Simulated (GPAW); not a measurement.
# KF (Carobbiite): dielectric function, part 2 of 2

Wanted: the dielectric function of KF (Carobbiite), with cost.

GPAW 26.7.0; PBE and many-body steps on it, plane waves.

So far. Step 4 (ALDA response): The static value is 1.99. Step 5 (RPA response, local-field cutoff (8×8×8 mesh, 50 bands …): The static value is 1.90.

### 6. RPA response, fewer bands (8×8×8 mesh, 13 bands, screening to 50 eV, broadening 0.2 eV)

Level of this step: linear response, RPA, on PBE, plane waves, PAW (GPAW).

Contents of run.py:

```python
import json
import numpy as np
from gpaw.mpi import world
from gpaw.response.df import DielectricFunction

df = DielectricFunction('full.gpw',
    ecut=50,
    nbands=13,
    eta=0.2,
    frequencies={'type': 'nonlinear', 'domega0': 0.05, 'omega2': 10.0},
    intraband=False,
    txt='df.txt')
res = {'optical': {}, 'eels': []}
for d in 'x':
    y0, y = df.get_dielectric_function(direction=d, xc='RPA', filename=None)
    res['optical'][d] = [y0.real, y0.imag, y.real, y.imag]
res['w'] = df.get_frequencies()
for q_c in []:
    res['eels'].append(df.get_eels_spectrum(q_c=q_c, xc='RPA', filename=None))

if world.rank == 0:
    with open('result.json', 'w') as f:
        json.dump(res, f, default=lambda x: x.tolist())
```

Command:

```console
$ mpirun -n 4 gpaw python run.py
```

Numbers of over 12 decimals in the logs are rounded to 6 here.

Output:

```text
Using integrator: PointIntegrator
NonLinearFrequencyDescriptor(from 0.000 to 40.316 eV, 303 points)
Nonperiodic BCs:  [False False False]
Using integrator: PointIntegrator
NonLinearFrequencyDescriptor(from 0.000 to 40.316 eV, 303 points)
Nonperiodic BCs:  [False False False]

Calculating chi0 body with:
    Ground state adapter containing:
    Number of spins: 1
    Number of kpoints: 512
    Number of irreducible kpoints: 29
    Number of completely occupied states: 8
    Number of partially occupied states: 8
    Occupied states memory: 1.6875 M / cpu

[...]
Ground state adapter containing:
    Number of spins: 1
    Number of kpoints: 512
    Number of irreducible kpoints: 29
    Number of completely occupied states: 8
    Number of partially occupied states: 8
    Occupied states memory: 1.6875 M / cpu

    Linear response parametrization:
    Number of frequency points: 303
    Planewave cutoff: 50.0
    Number of bands: 13
    Number of planewaves: 27
    Broadening (eta): 0.2
Integrating chi0 head and wings.

Symmetries of q_c:
    Direct symmetries (Uq -> q): 48
    Indirect symmetries (TUq -> q): 0
In total 48 allowed symmetries.

  [... matrices ...]
29 groups of equivalent kpoints. 94.3359375% reduction.

Integral kind: spectral function wings
```

Elapsed: 3.9 s, on 4 MPI ranks of Arm Neoverse V1, shared host; peak memory 0.47 GiB.

This step gave:

```yaml
eps_at_zero_frequency: 1.671
the_same_without_local_fields: 1.760
```

### 7. RPA response, scissors (8×8×8 mesh, 50 bands, screening to 50 eV, broadening 0.2 eV)

run.py: that of step 6 with these lines changed.

```diff
@@ -7,3 +7,3 @@
     ecut=50,
-    nbands=13,
+    nbands=50,
     eta=0.2,
@@ -11,2 +11,3 @@
     intraband=False,
+    eshift=1.5,
     txt='df.txt')
```

Command:

```console
$ mpirun -n 4 gpaw python run.py
```

Output:

```text
Using integrator: PointIntegrator
NonLinearFrequencyDescriptor(from 0.000 to 87.042 eV, 379 points)
Nonperiodic BCs:  [False False False]
Using integrator: PointIntegrator
NonLinearFrequencyDescriptor(from 0.000 to 87.042 eV, 379 points)
Nonperiodic BCs:  [False False False]

Calculating chi0 body with:
    Ground state adapter containing:
    Number of spins: 1
    Number of kpoints: 512
    Number of irreducible kpoints: 29
    Number of completely occupied states: 8
    Number of partially occupied states: 8
    Occupied states memory: 1.6875 M / cpu

[...]
Ground state adapter containing:
    Number of spins: 1
    Number of kpoints: 512
    Number of irreducible kpoints: 29
    Number of completely occupied states: 8
    Number of partially occupied states: 8
    Occupied states memory: 1.6875 M / cpu

    Linear response parametrization:
    Number of frequency points: 379
    Planewave cutoff: 50.0
    Number of bands: 50
    Number of planewaves: 27
    Broadening (eta): 0.2
Integrating chi0 head and wings.

Symmetries of q_c:
    Direct symmetries (Uq -> q): 48
    Indirect symmetries (TUq -> q): 0
In total 48 allowed symmetries.

  [... matrices ...]
29 groups of equivalent kpoints. 94.3359375% reduction.

Integral kind: spectral function wings
```

It took 5.4 s on 4 MPI ranks; peak memory 0.92 GiB.

Numbers from this step:

| Item | Value |
| --- | --- |
| ε at zero frequency | 1.831 |
| the same without local fields | 1.999 |

The static value is 1.83.

The ε₂ has structure finer than the step of the table below, so its rows give means over 1 eV, whole bins alone (the curve runs from 0 to 39.8 eV). Peaks (eV: height): xx, no local fields 11.8: 1.56, 13.2: 1.24, 20.2: 2.47, 22.8: 3.01, 24.4: 2.88; xx, local fields 11.8: 1.45, 13.4: 1.15, 15.0: 1.10, 20.2: 1.12, 27.6: 2.15.

RPA, broadening 0.2 eV. Table of ε₂ by photon energy; means over each step:

| photon energy (eV) | xx, no local fields | xx, local fields |
| --- | --- | --- |
| 1 | 0.00176 | 0.00150 |
| 2 | 0.00367 | 0.00315 |
| 3 | 0.00596 | 0.00514 |
| 4 | 0.00897 | 0.00779 |
| 5 | 0.0135 | 0.0118 |
| 6 | 0.0216 | 0.0193 |
| 7 | 0.0489 | 0.0452 |
| 8 | 0.261 | 0.252 |
| 9 | 0.506 | 0.481 |
| 10 | 0.835 | 0.750 |
| 11 | 1.28 | 1.14 |
| 12 | 1.28 | 1.21 |
| 13 | 1.06 | 0.980 |
| 14 | 0.958 | 0.876 |
| 15 | 0.975 | 0.882 |
| 16 | 0.545 | 0.494 |
| 17 | 0.653 | 0.629 |
| 18 | 0.607 | 0.565 |
| 19 | 0.741 | 0.482 |
| 20 | 2.03 | 0.921 |
| 21 | 1.89 | 0.882 |
| 22 | 1.56 | 0.435 |
| 23 | 2.66 | 0.600 |
| 24 | 2.51 | 0.602 |
| 25 | 2.09 | 0.666 |
| 26 | 1.22 | 1.07 |
| 27 | 0.869 | 1.55 |
| 28 | 0.583 | 1.62 |
| 29 | 0.565 | 1.11 |
| 30 | 0.413 | 1.13 |
| 31 | 0.255 | 0.934 |
| 32 | 0.212 | 0.437 |
| 33 | 0.222 | 0.524 |
| 34 | 0.149 | 0.426 |
| 35 | 0.156 | 0.343 |
| 36 | 0.194 | 0.392 |
| 37 | 0.188 | 0.303 |
| 38 | 0.177 | 0.302 |
| 39 | 0.123 | 0.295 |

### 8. RPA response, tetrahedron integration (8×8×8 mesh, 50 bands, screening to 50 eV, broadening 0.2 eV)

run.py: that of step 7 with these lines changed.

```diff
@@ -11,3 +11,3 @@
     intraband=False,
-    eshift=1.5,
+    integrationmode='tetrahedron integration',
     txt='df.txt')
```

Command:

```console
$ mpirun -n 4 gpaw python run.py
```

Output:

```text
Using integrator: TetrahedronIntegrator
NonLinearFrequencyDescriptor(from 0.000 to 87.042 eV, 379 points)
Nonperiodic BCs:  [False False False]
Using integrator: TetrahedronIntegrator
NonLinearFrequencyDescriptor(from 0.000 to 87.042 eV, 379 points)
Nonperiodic BCs:  [False False False]

Calculating chi0 body with:
    Ground state adapter containing:
    Number of spins: 1
    Number of kpoints: 512
    Number of irreducible kpoints: 29
    Number of completely occupied states: 8
    Number of partially occupied states: 8
    Occupied states memory: 1.6875 M / cpu

[...]
Calculating chi0 optical extensions with:
    Ground state adapter containing:
    Number of spins: 1
    Number of kpoints: 512
    Number of irreducible kpoints: 29
    Number of completely occupied states: 8
    Number of partially occupied states: 8
    Occupied states memory: 1.6875 M / cpu

    Linear response parametrization:
    Number of frequency points: 379
    Planewave cutoff: 50.0
    Number of bands: 50
    Number of planewaves: 27
    Broadening (eta): 0.2
Integrating chi0 head and wings.

Symmetries of q_c:
    Direct symmetries (Uq -> q): 48
    Indirect symmetries (TUq -> q): 0
In total 48 allowed symmetries.

  [... matrices ...]
29 groups of equivalent kpoints. 94.3359375% reduction.
```

Elapsed: 6.7 s, on 4 MPI ranks; peak memory 0.96 GiB; 26 s of CPU time.

This step gave:

```
ε at zero frequency           : 1.911
the same without local fields : 2.098
```

The static value is 1.91.

### 9. RPA response, unknown integration mode (8×8×8 mesh, 50 bands, screening to 30 eV, broadening 0.2 eV)

run.py: that of step 8 with these lines changed.

```diff
@@ -6,3 +6,3 @@
 df = DielectricFunction('full.gpw',
-    ecut=50,
+    ecut=30,
     nbands=50,
@@ -11,3 +11,3 @@
     intraband=False,
-    integrationmode='tetrahedron integration',
+    integrationmode='gaussian',
     txt='df.txt')
```

Command:

```console
$ mpirun -n 4 gpaw python run.py
```

Output:

```text

--- the script ended with ---
ValueError: Integration mode "gaussian" not implemented.
```

It took 13 s on 4 MPI ranks; peak memory 0.55 GiB.

The run stopped with an error after 13 s.

The program's words: ValueError: Integration mode "gaussian" not implemented.

The fault put into this input: unknown integration mode.

### 10. The runs together

Times are wall times on 4 MPI ranks of Arm Neoverse V1, shared host, good to a factor of about two.

| run | ε(0) | without local fields | time |
| --- | --- | --- | --- |
| RPA response | 1.91 | 2.10 | 19 s |
| ALDA response | 1.99 | 2.10 | 7.8 s |
| RPA response, local-field cutoff (8×8×8 mesh, 50 bands, screening to 100 eV, broadening 0.2 eV) | 1.90 | 2.10 | 8.4 s |
| RPA response, fewer bands (8×8×8 mesh, 13 bands, screening to 50 eV, broadening 0.2 eV) | 1.67 | 1.76 | 3.9 s |
| RPA response, scissors (8×8×8 mesh, 50 bands, screening to 50 eV, broadening 0.2 eV) | 1.83 | 2.00 | 5.4 s |
| RPA response, tetrahedron integration (8×8×8 mesh, 50 bands, screening to 50 eV, broadening 0.2 eV) | 1.91 | 2.10 | 6.7 s |

### 11. Results

| Item | Value |
| --- | --- |
| RPA response | ε(0) 1.91 |
| ALDA response | ε(0) 1.99 |
| RPA response, local-field cutoff (8×8×8 mesh, 50 bands, screening to 100 eV, broadening 0.2 eV) | ε(0) 1.90 |
| RPA response, fewer bands (8×8×8 mesh, 13 bands, screening to 50 eV, broadening 0.2 eV) | ε(0) 1.67 |
| RPA response, scissors (8×8×8 mesh, 50 bands, screening to 50 eV, broadening 0.2 eV) | ε(0) 1.83 |
| RPA response, tetrahedron integration (8×8×8 mesh, 50 bands, screening to 50 eV, broadening 0.2 eV) | ε(0) 1.91 |

**Reading.** In the optical limit the electronic ε(0) is 1.91, against 2.10 without local fields. ALDA response: ε(0) = 1.99. RPA response, local-field cutoff (8×8×8 mesh, 50 bands, screening to 100 eV, broadening 0.2 eV): ε(0) = 1.90. RPA response, fewer bands (8×8×8 mesh, 13 bands, screening to 50 eV, broadening 0.2 eV): ε(0) = 1.67. RPA response, scissors (8×8×8 mesh, 50 bands, screening to 50 eV, broadening 0.2 eV): ε(0) = 1.83. RPA response, tetrahedron integration (8×8×8 mesh, 50 bands, screening to 50 eV, broadening 0.2 eV): ε(0) = 1.91. ε(0) converges slowly with a Γ-centred mesh, and this one is not shown settled. Unless a shift is named, the levels are those of the density functional, and only a kernel with a long-range part can bind an exciton.

[Paths, hosts, dates, memory and timing lines, banners, echoed tables and standing remarks are left out of the program output.]

[Logs are printed without paths, hosts, clocks, repeated set-up lines and the standing remarks that a program may print on its own settings, such as how far it seeks lower states.]

[Runs of the session that timed out or met a known fault of the program may be left out.]

[Hosts, paths, dates, database ids (printed as entryN), source tags and the programs' standing remarks are cut or masked in the printed files.]
